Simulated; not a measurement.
# KF: photoexcited carriers and the lattice, part 2 of 3

Wanted: the softening of KF under strong photoexcitation. The cell was relaxed beforehand at this level; its volume lies 15.3 % under that of the starting entry.

DFT LDA, scalar-relativistic, plane waves, PAW.

So far. Step 3 (Ground state, excited electrons 0 e/cell): At this level the gap is 7.22 eV on the k-mesh of the self-consistent run, which can miss the band edges. The relaxed cell has a = 3.083 Å (conventional setting).

## (4) Phonons, excited electrons 0 e/cell

The force constants come from forces on displaced atoms.

Input file input.yaml:

```yaml
crystal:
  lattice:
    - [3.0832387666, 0.0, 0.0]
    - [0.0, 3.0832387666, 0.0]
    - [0.0, 0.0, 3.0832387666]
  atoms:
    - { symbol: K, position: [0.0, 0.0, 0.0] }
    - { symbol: F, position: [0.5, 0.5, 0.5] }
kpoints:
  mp_grid: { grid: [12, 12, 12] }
hamiltonian:
  xc: lda
scf:
  occupations: { method: fermi_dirac, width: 0.05 }
  n_extra_bands: 8
output:
  eigenvalues: true
phonons:
  method: fd
  supercell: [2, 2, 2]
  temperatures: { t_max: 1000, t_step: 50 }
  qpath:
    path:
      - [[0.0, 0.0, 0.0], [0.0, 0.5, 0.0], [0.5, 0.5, 0.0], [0.0, 0.0, 0.0], [0.5, 0.5, 0.5], [0.0, 0.5, 0.0]]
      - [[0.5, 0.5, 0.5], [0.5, 0.5, 0.0]]
    npoints: 10
```

Started as:

```bash
$ dft run input.yaml --threads 4 --pin off --max-ram 8192MiB --backend cpu --events-out ev --progress --plain --runs-dir out
```

Numbers of over 12 decimals in the logs are rounded to 6 here.

Output:

```text
[...]
Crystal: 16 atoms, lattice volume = 234.483 Å³
Basis set: ecut = 420 eV, 4625 PW (Γ)
Bands: 128, of which v1, the nominal top of the filled ones, is band 64 counted from 1 (63 counted from 0)
Symmetry: 384 space group operations
k-points: 20 of 216
[...]
SCF iter   1: F=—  HF=-18341.411290 eV  |F-HF|=—  |Δ(HF+E_count)|=         —  Δρ=2.32e-8  dr2=1.01e-12  ethr=1.00e-12  ⟨swp⟩=3.0  Hψ=5603  notcnv=0
[...]
SCF iter   2: F=-18341.411290 eV  HF=-18341.411290 eV  |F-HF|=7.28e-12  |Δ(HF+E_count)|=  7.28e-12  Δρ=7.19e-9  dr2=1.32e-13  ethr=1.00e-12  ⟨swp⟩=2.0  Hψ=3867  notcnv=0
SCF 1 converged in 2 iterations: F = -18341.411290 eV  dr2 = 1.32e-13
[...]
Crystal: 2 atoms, lattice volume = 29.310 Å³
Basis set: ecut = 420 eV, 587 PW (Γ), exchange–correlation on 48×48×48 points (8 copies of the dense FFT grid, shifted against one another)
Bands: 16, of which v1, the nominal top of the filled ones, is band 8 counted from 1 (7 counted from 0)
Symmetry: 48 space group operations
k-points: 84 of 1728
[...]
SCF iter   7: F=-2292.676412 eV  HF=-2292.676412 eV  |F-HF|=0.00e0  |Δ(HF+E_count)|=  1.82e-12  Δρ=1.49e-7  dr2=1.22e-12  ethr=1.00e-12  ⟨swp⟩=1.0  Hψ=3024  notcnv=0
SCF 2 converged in 7 iterations: F = -2292.676412 eV  dr2 = 1.22e-12
[...]
k-points: 196 of 1728 (irreducible under 8 space group operations, time reversal used)
[...]
SCF iter   4: F=-2292.676412 eV  HF=-2292.676412 eV  |F-HF|=6.23e-11  |Δ(HF+E_count)|=  2.77e-11  Δρ=1.05e-6  dr2=9.59e-11  ethr=1.00e-12  ⟨swp⟩=7.2  Hψ=16101  notcnv=0
SCF 3 converged in 4 iterations: F = -2292.676412 eV  dr2 = 9.59e-11
DFPT response loops at Γ: preconditioner auto → none (the input reference at scf.mixing.eps_inf says where Resta's filter doesn't serve); β = 0.50; Broyden in place of MSR1
Symmetry: 6 space group operations
k-points: 32 of 216 (time reversal used)
[...]
SCF iter   7: F=-18341.411280 eV  HF=-18341.411280 eV  |F-HF|=7.28e-12  |Δ(HF+E_count)|=  1.82e-11  Δρ=5.40e-8  dr2=5.65e-12  ethr=1.00e-12  ⟨swp⟩=5.0  Hψ=11129  notcnv=0
SCF 4 converged in 7 iterations: F = -18341.411280 eV  dr2 = 5.65e-12
Symmetry: 4 space group operations
k-points: 52 of 216 (time reversal used)
[...]
SCF iter   6: F=-18341.411281 eV  HF=-18341.411281 eV  |F-HF|=3.64e-12  |Δ(HF+E_count)|=  3.64e-12  Δρ=2.48e-8  dr2=1.64e-12  ethr=1.00e-12  ⟨swp⟩=5.0  Hψ=17641  notcnv=0
SCF 5 converged in 6 iterations: F = -18341.411281 eV  dr2 = 1.64e-12
[...]
SCF converged after 2 iterations
Free energy (F): -18341.411290 eV
[...]
Internal energy: -18341.411290 eV  (E = F + TS)
E sigma→0 (E₀):  -18341.411290 eV
Fermi energy:    7.374051 eV
[...]
--- Band table (eV; the first three rows and the last of 20) ---
  k-point 0: bands = [... 60 lower, 3.6412, 3.6430, 3.6430, 3.6430, 10.8657, 11.9003, 11.9003, 12.3794, ... 60 higher]
  k-point 1: bands = [... 60 lower, 3.6270, 3.6270, 3.6272, 3.6272, 11.0852, 11.9646, 12.1147, 12.5288, ... 60 higher]
  k-point 2: bands = [... 60 lower, 3.5839, 3.5839, 3.5874, 3.5874, 11.6632, 12.1492, 12.7305, 12.7400, ... 60 higher]
  k-point 19: bands = [... 60 lower, 3.0686, 3.0686, 3.0686, 3.0686, 14.0879, 14.0879, 14.0879, 14.0879, ... 60 higher]
--- Phonons: 2 displaced members + reference (amplitude 0.0025 Å, Σ member SCF iterations 13) ---
  symmetry images taken by strict's conditions (phonons.symmetry_images: auto; settled by no image being taken that strict refuses)
  ASR residual: 4.071e-4 → 0.000e0 eV/Å²; symmetrization residual: 3.559e-5 eV/Å²
  largest component of a force at the reference: 1.8e-22 eV/Å
  ASR residual per site (eV/Å²): 4.07e-4 9.23e-5
  Γ frequencies (cm⁻¹): 0.00 0.00 0.00 180.86 180.86 180.86
  Unit cell's response to a homogeneous field, on a k mesh of 12×12×12: 1 representative field direction (Σ response iterations 7)
  ε∞ (high-frequency dielectric tensor):
        2.312215    -0.000000     0.000000
        0.000000     2.312215     0.000000
       -0.000000     0.000000     2.312215
  ε⁰ (static dielectric tensor): not given — the deck does not say what the cell's rigid motions are, and on a molecule in a box or a wire the rigid rotations would enter the sum over the modes at Γ. For a crystal or a slab, whose only rigid motions are the translations, set phonons.rigid_motions: translations.
  Born effective charges Z* (e; rows j = field, columns β = displacement):
    site 0:
         1.19270    0.00000   -0.00000
        -0.00000    1.19270    0.00000
         0.00000    0.00000    1.19270
    site 1:
        -1.19270   -0.00000    0.00000
         0.00000   -1.19270    0.00000
         0.00000    0.00000   -1.19270
  Z* charge neutrality: 7.399e-7 e pre-enforcement
  k-mesh period / interband length: 37.0 Å / 0.89 Å = 41.71 at k = (0.0000, 0.0000, 0.0000), direct gap 7.224 eV — 14 or more, which is no proof of convergence
  optical modes at Γ without the LO–TO term, one row a degenerate level:
      ω (cm⁻¹)  modes    IR ((D/Å)²/amu)
        180.86      3             7.7006
  optical modes at Γ + LO–TO along q̂ = [1.0000, 0.0000, 0.0000]:
      ω (cm⁻¹)  modes    IR ((D/Å)²/amu)
        180.86      2             5.1337
        336.89      1             2.5669
  optical modes at Γ + LO–TO along q̂ = [0.0000, 1.0000, 0.0000]:
      ω (cm⁻¹)  modes    IR ((D/Å)²/amu)
        180.86      2             5.1337
        336.89      1             2.5669
  optical modes at Γ + LO–TO along q̂ = [0.0000, 0.0000, 1.0000]:
      ω (cm⁻¹)  modes    IR ((D/Å)²/amu)
        180.86      2             5.1337
        336.89      1             2.5669
  density of states and harmonic sums: on the 20×20×20 q-mesh, interpolated from the force constants of a 2×2×2 supercell (with the dipole–dipole term)
  largest difference from the sums on the solved wave vectors: F 4.60e-2 eV, S 7.84e-5 and C_V 3.21e-5 eV/K
  zero-point energy: 0.065027 eV/cell   skipped modes (ω ≤ 0): 3   left out of the sums: 6.25e-5 of the cell's modes: C_V's classical limit lies that fraction below 3 k_B per atom; for a crystal, a wire or a layer, F and S can be off by more, and a phonons.interpolated_qmesh denser along its periods is the remedy for the sampling
```

Run time: 25 s. Hardware: 4 threads of Intel Xeon Platinum 8488C (Sapphire Rapids), shared host; peak memory 1.9 GiB; 95 s of CPU time.

Numbers from this step:

```yaml
free_energy: -18341.4113 eV
supercell_atoms: 16
gamma_frequencies: 0, 0, 0, 180.9, 180.9, 180.9 cm⁻¹ (negative: imaginary), no LO-TO term
eps_static_absent: rigid_motions_undeclared
lowest_on_path: 0 cm⁻¹
zero_point_energy: 0.06503 eV/cell
point_group: m-3m
unstable_on_mesh: no
share_imaginary: 0
highest_frequency: 336.4 cm⁻¹
mean_frequency: 174.8 cm⁻¹
debye_temperature_moment2: 343 K, from the second moment of the spectrum
log_mean_frequency: 163.2 cm⁻¹
```

LO-TO term included. The phonon branches at the labelled points (cm⁻¹):

```
    point  branch 1  branch 2  branch 3  branch 4  branch 5  branch 6
        Γ         0         0         0       181       181       337
  halfway        56        56       149       170       170       325
        X        87        87       155       155       234       295
  halfway        78       147       150       195       213       260
        M        68       138       183       183       231       231
  halfway        66       129       160       162       211       282
        Γ         0         0         0       181       181       337
  halfway       129       129       166       199       199       253
        R       172       172       172       230       230       230
  halfway       135       146       184       191       208       243
        X        87        87       155       155       234       295
jump to R       172       172       172       230       230       230
  halfway       132       177       177       190       230       230
        M        68       138       183       183       231       231
```

The phonon branches as a text plot (rows in cm⁻¹):

```
    330 |****                   ****
    316 |    **                *    *
    302 |      **             *      **                  *
    288 |        *           *                         **
    274 |         **                   *              *
    260 |                  **           *            *
    246 |           **    *                         *
    232 |      ****   ****               ***********   **********
    218 |          ***    ****             **    ***  *    *
    204 |     *     *         *         ***       ****      *
    190 |          * ******    ***  ****           ***       *
    175 |*****    *  ** ** **  *****     **********  **   *******
    161 |    *****  *     *  **         *  **    ***  **** *  *
    147 |   *     ****   ****          * **        **       *  **
    133 |          *  ***    **         *           **       *
    119 |         *                  **              **
    105 |                     **       *              **      *
     91 |  *   ***                   **                ***
     77 |     *   ****   ****  **   *                          **
     63 | * **        ***    ** *   *
     49 |                      *   *
     35 |* *                    ** *
     21 | *                      *
      7 |*                        *
         Γ      X      M          Γ            R        X|R     M
```

Tetrahedra on 20 20 20, mean over bins of 5 cm⁻¹. The phonon density of states by wavenumber; read off at these points:

wavenumber (cm⁻¹), phonon density of states (1/cm⁻¹/cell) and a bar:
```
        2     0.0000 
       12     0.0001 
       22     0.0005 
       28     0.0008 
       38     0.0019 #
       48     0.0031 #
       58     0.0053 ##
       68     0.0097 #####
       72     0.0200 #########
       82     0.0246 ###########
       92     0.0191 #########
      102     0.0170 ########
      112     0.0160 #######
      122     0.0161 ########
      128     0.0158 #######
      138     0.0170 ########
      148     0.0300 ##############
      158     0.0489 #######################
      168     0.0463 ######################
      172     0.0602 ############################
      178     0.0642 ##############################
      182     0.0478 ######################
      188     0.0538 #########################
      192     0.0501 #######################
      202     0.0228 ###########
      212     0.0346 ################
      218     0.0289 ##############
      228     0.0298 ##############
      232     0.0357 #################
      238     0.0177 ########
      248     0.0119 ######
      258     0.0101 #####
      268     0.0092 ####
      272     0.0090 ####
      282     0.0086 ####
      292     0.0083 ####
      302     0.0060 ###
      312     0.0046 ##
      318     0.0040 ##
      328     0.0026 #
      338     0.0001
```

The highest branch reaches 337 cm⁻¹ on this path, at Γ. No branch goes imaginary on this path.

## (5) Self-consistent run, excited carriers

input.yaml, the sections that differ from step 4:

```yaml
scf:
  occupations: { method: fermi_dirac, width: 0.05, conduction_electrons: 0.04 }
  n_extra_bands: 8
output:
  forces: true
  stress: true
  eigenvalues: true
  populations: true
# crystal, kpoints, hamiltonian: as in step 4
# phonons: removed
```

Output:

```text
[...]
Crystal: 2 atoms, lattice volume = 29.310 Å³
Basis set: ecut = 420 eV, 587 PW (Γ)
Bands: 17, of which v1, the nominal top of the filled ones, is band 8 counted from 1 (7 counted from 0)
Symmetry: 48 space group operations
[...]
k-points: 84 of 1728
[...]
k-point 2: bands = [... 4 lower, -5.4559, 3.0807, 3.4628, 3.4628, 11.6396, 12.1625, 12.7399, 17.9027, ... 5 higher]
  k-point 83: bands = [... 4 lower, -6.3760, 2.1145, 2.1145, 2.1145, 14.7131, 14.7131, 14.7131, 20.2979, ... 5 higher]
--- Löwdin populations: 2 sites ---
  site symbol       q [e]
     0      K      8.1670
     1      F      7.7379
  spilling = 0.005942 (of n_electrons = 16.000000)
[key lines of the parts left out:]
SCF converged after 8 iterations
Free energy (F): -2292.370030 eV
Fermi energy:    7.640694 (holes 3.579970, electrons 11.701418) eV
P = ⅓ Tr σ = 1.9950 GPa (19.950 kbar)
```

Elapsed: 0.65 s, on 4 threads; peak memory 0.31 GiB.

## (6) Phonons, excited electrons 0.04 e/cell

input.yaml, the sections that differ from step 5:

```yaml
output:
  eigenvalues: true
phonons:
  method: fd
  supercell: [2, 2, 2]
  temperatures: { t_max: 1000, t_step: 50 }
  qpath:
    path:
      - [[0.0, 0.0, 0.0], [0.0, 0.5, 0.0], [0.5, 0.5, 0.0], [0.0, 0.0, 0.0], [0.5, 0.5, 0.5], [0.0, 0.5, 0.0]]
      - [[0.5, 0.5, 0.5], [0.5, 0.5, 0.0]]
    npoints: 10
# crystal, kpoints, hamiltonian, scf: as in step 5
```

Output:

```text
[...]
Crystal: 2 atoms, lattice volume = 29.310 Å³
Basis set: ecut = 420 eV, 587 PW (Γ)
Bands: 17, of which v1, the nominal top of the filled ones, is band 8 counted from 1 (7 counted from 0)
Symmetry: 48 space group operations
k-points: 84 of 1728
[...]
SCF iter   1: F=—  HF=-2295.933808 eV  |F-HF|=—  |Δ(HF+E_count)|=         —  Δρ=2.37e-1  dr2=1.41e1  ethr=3.10e-3  ⟨swp⟩=6.7  Hψ=9070  notcnv=0  defer=22
[...]
k-point 19: bands = [... 4 lower, -22.2180, -22.2180, -22.2180, -22.2180, -15.1046, -15.1046, -15.1046, -15.1046, ... 124 higher]
[...]
ASR residual: 3.900e-4 → 0.000e0 eV/Å²; symmetrization residual: 4.841e-5 eV/Å²
  largest component of a force at the reference: 1.9e-22 eV/Å
  ASR residual per site (eV/Å²): 4.98e-5 3.90e-4
  Γ frequencies (cm⁻¹): 0.00 0.00 0.00 179.69 179.69 179.69
[...]
[key lines of the parts left out:]
SCF converged after 2 iterations
Free energy (F): -18338.960247 eV
Fermi energy:    7.640649 (holes 3.579889, electrons 11.701409) eV
```

Elapsed: 29 s, on 4 threads; peak memory 1.9 GiB; 1.9 min of CPU time.

## (7) Self-consistent run, excited carriers

input.yaml, the sections that differ from step 6:

```yaml
scf:
  occupations: { method: fermi_dirac, width: 0.05, conduction_electrons: 0.12 }
  n_extra_bands: 8
output:
  forces: true
  stress: true
  eigenvalues: true
  populations: true
# crystal, kpoints, hamiltonian: as in step 6
# phonons: removed
```

Output:

```text
[...]
Crystal: 2 atoms, lattice volume = 29.310 Å³
Basis set: ecut = 420 eV, 587 PW (Γ)
Bands: 17, of which v1, the nominal top of the filled ones, is band 8 counted from 1 (7 counted from 0)
Symmetry: 48 space group operations
[...]
k-points: 84 of 1728
[...]
k-point 2: bands = [... 4 lower, -5.3599, 2.8307, 3.1977, 3.1977, 11.5972, 12.2000, 12.7692, 17.9664, ... 5 higher]
  k-point 83: bands = [... 4 lower, -6.2831, 1.8858, 1.8858, 1.8858, 14.6804, 14.6804, 14.6804, 20.3962, ... 5 higher]
--- Löwdin populations: 2 sites ---
  site symbol       q [e]
     0      K      8.2063
     1      F      7.6846
  spilling = 0.006822 (of n_electrons = 16.000000)
[key lines of the parts left out:]
SCF converged after 8 iterations
Free energy (F): -2291.688602 eV
Fermi energy:    7.695449 (holes 3.252133, electrons 12.138765) eV
P = ⅓ Tr σ = 5.0621 GPa (50.621 kbar)
```

Wall time 0.64 s (4 threads); peak memory 0.34 GiB.

(Continued in part 3 of 3.)

[Launcher and loader lines and one remark on files are left out of these logs.]

[Logs are printed without paths, hosts, clocks, repeated set-up lines and the standing remarks that a program may print on its own settings, such as how far it seeks lower states.]

[Hosts, paths, dates, database ids (printed as entryN), source tags and the programs' standing remarks are cut or masked in the printed files.]
